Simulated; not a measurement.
# From PBE to G0W0: HfS2 (layers cut from the bulk crystal), part 2 of 2

Aim: the quasiparticle gap of HfS2 (layers cut from the bulk crystal), starting from PBE.

PBE, then G0W0 on it, plane waves, PAW. Known limits of the many-body steps: not at the basis limit; coarse mesh for a sheet; no spin-orbit coupling.

So far. Step 3 (The PBE band structure): The gap is indirect, with the least direct gap 0.83 eV higher.

## Step 4: G0W0 on the 6×6×1 mesh

G0W0 replaces the xc potential by the self-energy, built once from these orbitals. Only a window of levels is corrected, while the sums run over the empty bands that the input names. This step takes PAW set soft_1 files.

This step: G0W0 on PBE, plane waves, PAW; PAW set soft_1.

The input, input.yaml:

```yaml
crystal:
  lattice:
    - [3.6230536076, 0.0, 0.0]
    - [-1.8115268038, 3.1376564635, 0.0]
    - [0.0, 0.0, 29.0]
  atoms:
    - { symbol: S, position: [0.3333333333, 0.6666666667, 0.4498966028] }
    - { symbol: Hf, position: [0.0, 0.0, 0.5] }
    - { symbol: S, position: [0.6666666667, 0.3333333333, 0.5501033972] }
  periodic: [true, true, false]
kpoints:
  mp_grid: { grid: [6, 6, 1] }
hamiltonian:
  xc: pbe
  pseudopotentials: { kind: paw, paw: { folder: soft_1 } }
scf:
  occupations: { method: fixed }
  convergence: { dr2_threshold: 1.0e-10 }
gw:
  n_empty_bands: 264
  ecut_chi: 50.0
  qp_bands: [v2, c2]
  qp_kpoints: band_edges
  screening: { model: contour_deformation }
```

Run with:

```sh
$ dft run input.yaml --threads 4 --pin off --max-ram 17510MiB --backend cpu --events-out ev --progress --plain --runs-dir out
```

Numbers of over 12 decimals in the logs are rounded to 6 here.

Log:

```text
[...]
Crystal: 3 atoms, lattice volume = 329.669 Å³
Basis set: ecut = 420 eV, 6337 PW (Γ)
Bands: 23, of which v1, the nominal top of the filled ones, is band 19 counted from 1 (18 counted from 0)
Symmetry: 12 space group operations
[...]
k-points: 7 of 36
[...]
SCF iter   1: F=—  HF=-17531.936353 eV  |F-HF|=—  |Δ(HF+E_count)|=         —  Δρ=2.39e-2  dr2=3.05e0  ethr=3.10e-3  ⟨swp⟩=7.3  Hψ=915  notcnv=0  defer=11
[...]
SCF iter  12: F=-17531.032644 eV  HF=-17531.032644 eV  |F-HF|=0.00e0  |Δ(HF+E_count)|=  5.09e-11  Δρ=2.27e-8  dr2=1.48e-12  ethr=1.00e-12  ⟨swp⟩=14.1  Hψ=934  notcnv=0
SCF 1 converged in 12 iterations: F = -17531.032644 eV  dr2 = 1.48e-12
[...]
G₀W₀ screening: q 1/7
[... further progress lines ...]
SCF converged after 12 iterations
Free energy (F): -17531.032644 eV
[...]
Internal energy: -17531.032644 eV  (E = F + TS)
E sigma→0 (E₀):  -17531.032644 eV
Fermi energy:    -6.343030 eV
[...]
--- Band table (eV; the first three rows and the last of 7) ---
  k-point 0: bands = [... 15 lower, -8.9669, -7.2542, -6.3430, -6.3430, -4.2920, -4.2920, -3.5771, -1.0340]
  k-point 1: bands = [... 15 lower, -8.8209, -7.8628, -6.9299, -6.8541, -4.4299, -3.5168, -3.0533, -1.4629]
  k-point 2: bands = [... 15 lower, -8.8873, -8.7049, -7.3869, -7.2488, -4.9390, -2.6042, -2.3754, -0.6302]
  k-point 6: bands = [... 15 lower, -9.7973, -8.2326, -8.2326, -8.1520, -3.5384, -2.7309, -2.7309, -0.4134]
--- G₀W₀: contour deformation, 7 samples at zero and on the imaginary axis and 2 off it, 36 q-points, 264 empty bands' worth ---
  eigenvalues of the whole cell's RPA ε∞ on this k-mesh (on a slab, of 1 + 4πα/V) = 1.1558, 3.1595, 3.1595; static W/v taken at q = 0 is 0.524620
  gw.qp_kpoints: band_edges: 7 of 7 stored k-points solved, in 1 pass; an edge of the gap read off the rows below is read off those points alone
    ik  band        ε_KS         Σx   Σc(E_QP)       V_xc       Z   E_QP_lin       E_QP  E_QP is
     0    18     -6.3430   -18.6206     1.9553   -16.3261  0.7332    -6.6857    -6.6822  root
     0    19     -6.3430   -18.6206     1.9553   -16.3261  0.7332    -6.6857    -6.6822  root
     0    20     -4.2920   -10.7592    -4.2507   -15.9038  0.7365    -3.3656    -3.3982  root
     0    21     -4.2920   -10.7592    -4.2507   -15.9038  0.7365    -3.3656    -3.3982  root
     1    18     -6.9299   -18.1278     1.9123   -15.8444  0.7282    -7.3055    -7.3010  root
     1    19     -6.8541   -17.8839     2.2822   -15.1551  0.7216    -7.3079    -7.3006  root
     1    20     -4.4299   -10.4158    -4.0231   -15.2816  0.7378    -3.5591    -3.5872  root
     1    21     -3.5168   -11.2150    -4.4024   -16.5166  0.7230    -2.5790    -2.6176  root
     2    18     -7.3869   -18.3536     2.2697   -15.6427  0.7224    -7.8354    -7.8280  root
     2    19     -7.2488   -18.0154     2.4081   -15.1588  0.7139    -7.7053    -7.6972  root
     2    20     -4.9390   -10.0723    -3.7067   -14.5642  0.7418    -4.1315    -4.1538  root
     2    21     -2.6042   -11.3710    -5.0315   -17.3522  0.7064    -1.6150    -1.6545  root
     3    18     -7.6540   -17.9848     2.5936   -14.8891  0.7079    -8.1681    -8.1562  root
     3    19     -7.3971   -18.5953     2.4299   -15.7026  0.7221    -7.8679    -7.8599  root
     3    20     -5.1222   -10.2393    -3.5336   -14.5442  0.7415    -4.3302    -4.3510  root
     3    21     -2.2017   -11.8279    -5.3612   -18.1831  0.7027    -1.1572    -1.2076  root
     4    18     -7.9248   -17.9158     2.2593   -15.2409  0.7118    -8.3490    -8.3404  root
     4    19     -6.9423   -18.2052     2.3550   -15.4219  0.7189    -7.3773    -7.3706  root
     4    20     -3.9568   -10.3744    -4.3483   -15.5773  0.7272    -3.0695    -3.1022  root
     4    21     -3.7091   -10.7203    -3.9028   -15.4491  0.7269    -2.8553    -2.8831  root
     5    18     -8.3202   -18.2557     2.6800   -15.1213  0.6974    -8.7844    -8.7746  root
     5    19     -7.5988   -18.1446     2.5734   -15.0985  0.7080    -8.0806    -8.0713  root
     5    20     -4.2097   -10.5833    -3.8786   -15.2736  0.7322    -3.3702    -3.3980  root
     5    21     -2.8204   -10.8620    -4.6938   -16.4579  0.7124    -1.8828    -1.9183  root
     6    18     -8.2326   -18.3705     2.7847   -15.1564  0.6833    -8.6704    -8.6620  root
     6    19     -8.1520   -18.1466     2.8783   -14.7260  0.7011    -8.7069    -8.6943  root
     6    20     -3.5384   -10.2879    -4.6562   -15.8169  0.7303    -2.6281    -2.6656  root
     6    21     -2.7309   -10.9506    -4.7054   -16.5585  0.7062    -1.7935    -1.8284  root
```

The job ended after 48 s (4 threads of Arm Neoverse V2, shared host; peak memory 1.6 GiB; 3.1 min of CPU time).

Numbers from this step:

- bands summed: 283
- plane waves in the screening matrix: 249
- q-points in the mesh: 36
- G0W0 gap on the mesh: 2.331 eV
- k of the valence top: 0, 0, 0
- k of the conduction bottom: 0, -0.5, 0
- starting gap on the mesh: 1.221 eV
- Z at the valence top: 0.7332
- Z at the conduction bottom: 0.7415
- least direct G0W0 gap on the computed points: 3.284 eV

The gap on the mesh goes from 1.22 eV to 2.33 eV, a correction of +1.11 eV. Between the two edge states, bare exchange in place of the xc potential would open the gap by 6.60 eV, and correlation takes back 5.49 eV.

Limits: finite bands, cutoff and mesh; coarse mesh for a sheet; no spin-orbit coupling. v1 is the top filled band, c1 the lowest empty one. The levels before and after the correction (eV, zero at the valence-band top of each column):

|  | conduction bottom | valence top |
| --- | --- | --- |
| Kohn-Sham | 1.22 | 0.00 |
| G0W0 | 2.33 | 0.00 |

|  | level | occupation | energy (eV) |
| --- | --- | --- | --- |
| Kohn-Sham | Γ v2-v1 | 2 | 0.000 |
| Kohn-Sham | Γ c1-c2 | 0 | 2.051 |
| Kohn-Sham | (0 -0.5 0) v2 | 2 | -1.311 |
| Kohn-Sham | (0 -0.5 0) v1 | 2 | -1.054 |
| Kohn-Sham | (0 -0.5 0) c1 | 0 | 1.221 |
| Kohn-Sham | (0 -0.5 0) c2 | 0 | 4.141 |
| G0W0 | Γ v2-v1 | 2 | 0.000 |
| G0W0 | Γ c1-c2 | 0 | 3.284 |
| G0W0 | (0 -0.5 0) v2 | 2 | -1.474 |
| G0W0 | (0 -0.5 0) v1 | 2 | -1.178 |
| G0W0 | (0 -0.5 0) c1 | 0 | 2.331 |
| G0W0 | (0 -0.5 0) c2 | 0 | 5.475 |

How the two edges are built up, in eV (the quasiparticle level is the starting level plus Σx plus Σc less Vxc):

| run | edge | start | Σx | Σc | Vxc | Z | QP |
| --- | --- | --- | --- | --- | --- | --- | --- |
| G0W0 | valence top | -6.34 | -18.62 | 1.96 | -16.33 | 0.73 | -6.68 |
| G0W0 | conduction bottom | -5.12 | -10.24 | -3.53 | -14.54 | 0.74 | -4.35 |

## Step 5: What spin-orbit coupling does to the gap

The many-body steps leave out spin-orbit coupling, so its effect is taken from a two-component run, with twice the bands.

This step: DFT, PBE with spin-orbit coupling, plane waves, PAW; PAW set soft_1.

The input, input.yaml:

```yaml
crystal:
  lattice:
    - [3.6230536076, 0.0, 0.0]
    - [-1.8115268038, 3.1376564635, 0.0]
    - [0.0, 0.0, 29.0]
  atoms:
    - { symbol: S, position: [0.3333333333, 0.6666666667, 0.4498966028] }
    - { symbol: Hf, position: [0.0, 0.0, 0.5] }
    - { symbol: S, position: [0.6666666667, 0.3333333333, 0.5501033972] }
  periodic: [true, true, false]
kpoints:
  mp_grid: { grid: [6, 6, 1] }
  band_path:
    path: [[0.0, 0.0, 0.0], [0.5, 0.0, 0.0], [0.3333333333, 0.3333333333, 0.0]]
    npoints: 1
hamiltonian:
  xc: pbe
  pseudopotentials: { kind: paw_fr, paw: { folder: soft_1 } }
scf:
  occupations: { method: fermi_dirac, width: 0.02 }
  n_extra_bands: 10
magnetization:
  noncollinear: true
  spin_orbit: true
output:
  eigenvalues: true
  forces: true
  stress: true
  write_density: true
  write_potential: true
  elf: true
  volumetric_format: npy
```

Log:

```text
[...]
non-collinear run that drives no moment, with spin-orbit: no starting moment large enough to seed its density (crystal.atoms[].spin), no starting occupations that ask for one, no magnetisation constraint and no magnetic field, so the semilocal B_xc is pinned to zero
Crystal: 3 atoms, lattice volume = 329.669 Å³
Basis set: ecut = 420 eV, 6337 PW (Γ), exchange–correlation on 50×50×400 points (8 copies of the dense FFT grid, shifted against one another)
Bands: 48, of which v1, the nominal top of the filled ones, is band 38 counted from 1 (37 counted from 0)
Symmetry: 12 space group operations + 12 with time reversal
[...]
k-points: 7 of 36
Projection manifold: j_resolved (fully-relativistic pseudo-atomic orbitals)
[...]
SCF iter   1: F=—  HF=-17550.576889 eV  |F-HF|=—  |Δ(HF+E_count)|=         —  Δρ=2.40e-2  dr2=3.05e0  dr2_m=0.00e0 (ungated)  ethr=3.10e-3  |M|=0.00e0 ∫|m|=0.00e0 μB  |m|>n=0.0e0 m-floor=0.0e0 τ_xc=0.0e0  β_m=0.30  ⟨swp⟩=16.4  Hψ=1294  notcnv=0
[...]
SCF iter   9: F=-17549.687251 eV  HF=-17549.687251 eV  |F-HF|=3.00e-9  |Δ(HF+E_count)|=   1.44e-8  Δρ=1.38e-6  dr2=2.51e-9  dr2_m=0.00e0 (ungated)  ethr=2.63e-10  |M|=0.00e0 ∫|m|=0.00e0 μB  |m|>n=0.0e0 m-floor=0.0e0 τ_xc=0.0e0  ⟨swp⟩=29.7  Hψ=2023  notcnv=0
SCF 1 converged in 9 iterations: F = -17549.687251 eV  dr2 = 2.51e-9
[...]
SCF converged after 9 iterations
Magnetization: |M| = 0.0000 μB,  M = (+0.0000, +0.0000, +0.0000) μB
Absolute magnetization: 0.0000 μB (∫|m|)
  site 0: m = (+0.0000, +0.0000, +0.0000) μB, |m| = 0.0000 μB  (R = 1.05 Å)
  site 1: m = (+0.0000, +0.0000, +0.0000) μB, |m| = 0.0000 μB  (R = 1.05 Å)
  site 2: m = (+0.0000, +0.0000, +0.0000) μB, |m| = 0.0000 μB  (R = 1.05 Å)
Free energy (F): -17549.687251 eV
[...]
Internal energy: -17549.687251 eV  (E = F + TS)
E sigma→0 (E₀):  -17549.687251 eV
Fermi energy:    -5.706969 eV
[...]
--- Forces (eV/Å), atoms counted from 1 ---
  atom   1  S     -0.00000000    -0.00000000    -0.05553407
  atom   2  Hf     0.00000000     0.00000000     0.00000000
  atom   3  S     -0.00000000     0.00000000     0.05553407
  max |Σ_I F_I| component: 9.25e-18 eV/Å
--- 2D stress c σ (N/m, compression-positive) ---
        0.936589       0.000000       0.000000
       -0.000000       0.936589       0.000000
        0.000000       0.000000       0.000000
  P = ½ c Tr σ = 0.9366 N/m
--- Band table (eV; the first three rows and the last of 7) ---
  k-point 0: bands = [... 34 lower, -6.4093, -6.4093, -6.2755, -6.2755, -4.3147, -4.3147, -4.2811, -4.2811, ... 6 higher]
  k-point 1: bands = [... 34 lower, -6.9628, -6.9628, -6.8178, -6.8178, -4.4279, -4.4279, -3.5316, -3.5316, ... 6 higher]
  k-point 2: bands = [... 34 lower, -7.4224, -7.4224, -7.2126, -7.2126, -4.9329, -4.9329, -2.6433, -2.6433, ... 6 higher]
  k-point 6: bands = [... 34 lower, -8.2242, -8.2242, -8.1211, -8.1211, -3.5437, -3.5437, -2.8381, -2.8381, ... 6 higher]
```

The job ended after 10 s (4 threads; peak memory 1.3 GiB).

This step gave:

```yaml
gap: 1.159 eV
valence_top_at: Γ
conduction_bottom_at: M
least_direct_gap: 1.961 eV
cell_height: 29.00 Å
thickness_between_outer_atoms: 2.906 Å
ionisation_potential_top_face: 6.275 eV
electron_affinity_top_face: 5.116 eV
```

The gap stands −0.06 eV against PBE.

With spin-orbit coupling the PBE gap goes from 1.221 eV to 1.159 eV, a change of −0.062 eV, read at the same corners and edge points and on the mesh. Added to the G0W0 gap, 2.331 eV, it gives 2.269 eV.

## Step 6: Summary of results

```
PBE gap                    : 1.22 eV, indirect
G0W0 gap on the mesh       : 2.33 eV, from k = Γ to k = (0.000, -0.500, 0.000)
with the spin-orbit change : 2.27 eV
GW settings                : 6×6×1 mesh, 264 empty bands, screening to 50 eV, PAW set soft_1 files
known limits               : not at the basis limit; coarse mesh for a sheet
```

G0W0 changes the gap by +1.11 eV, from 1.22 eV to 2.33 eV on the mesh: the valence edge shifts by −0.34 eV and the conduction edge by +0.77 eV on the run's own scale; in a sheet such absolute shifts are far from their band limit. Z is 0.73 and 0.74 at the edges, as usual for well-defined quasiparticles. The GW step took 48 s, about 19 times the 2.6 s of the PBE step. The run is at finite bands, cutoff and mesh; with a second rung (129 bands and 28 eV gave 2.32 eV, 283 bands and 50 eV 2.33 eV), a line in one over the bands estimates the limit at 2.34 eV on this mesh. The mesh in the plane is coarse for a sheet; gap and any exciton binding can still move on denser ones.

[Paths, hosts, dates, memory and timing lines, banners, echoed tables and standing remarks are left out of the program output.]

[Logs are printed without paths, hosts, clocks, repeated set-up lines and the standing remarks that a program may print on its own settings, such as how far it seeks lower states.]

[Runs of the session that timed out or met a known fault of the program may be left out.]

[Cells called generated may have been cut or substituted from an entry of the Crystallography Open Database or the Materials Project.]

[Hosts, paths, dates, database ids (printed as entryN), source tags and the programs' standing remarks are cut or masked in the printed files.]
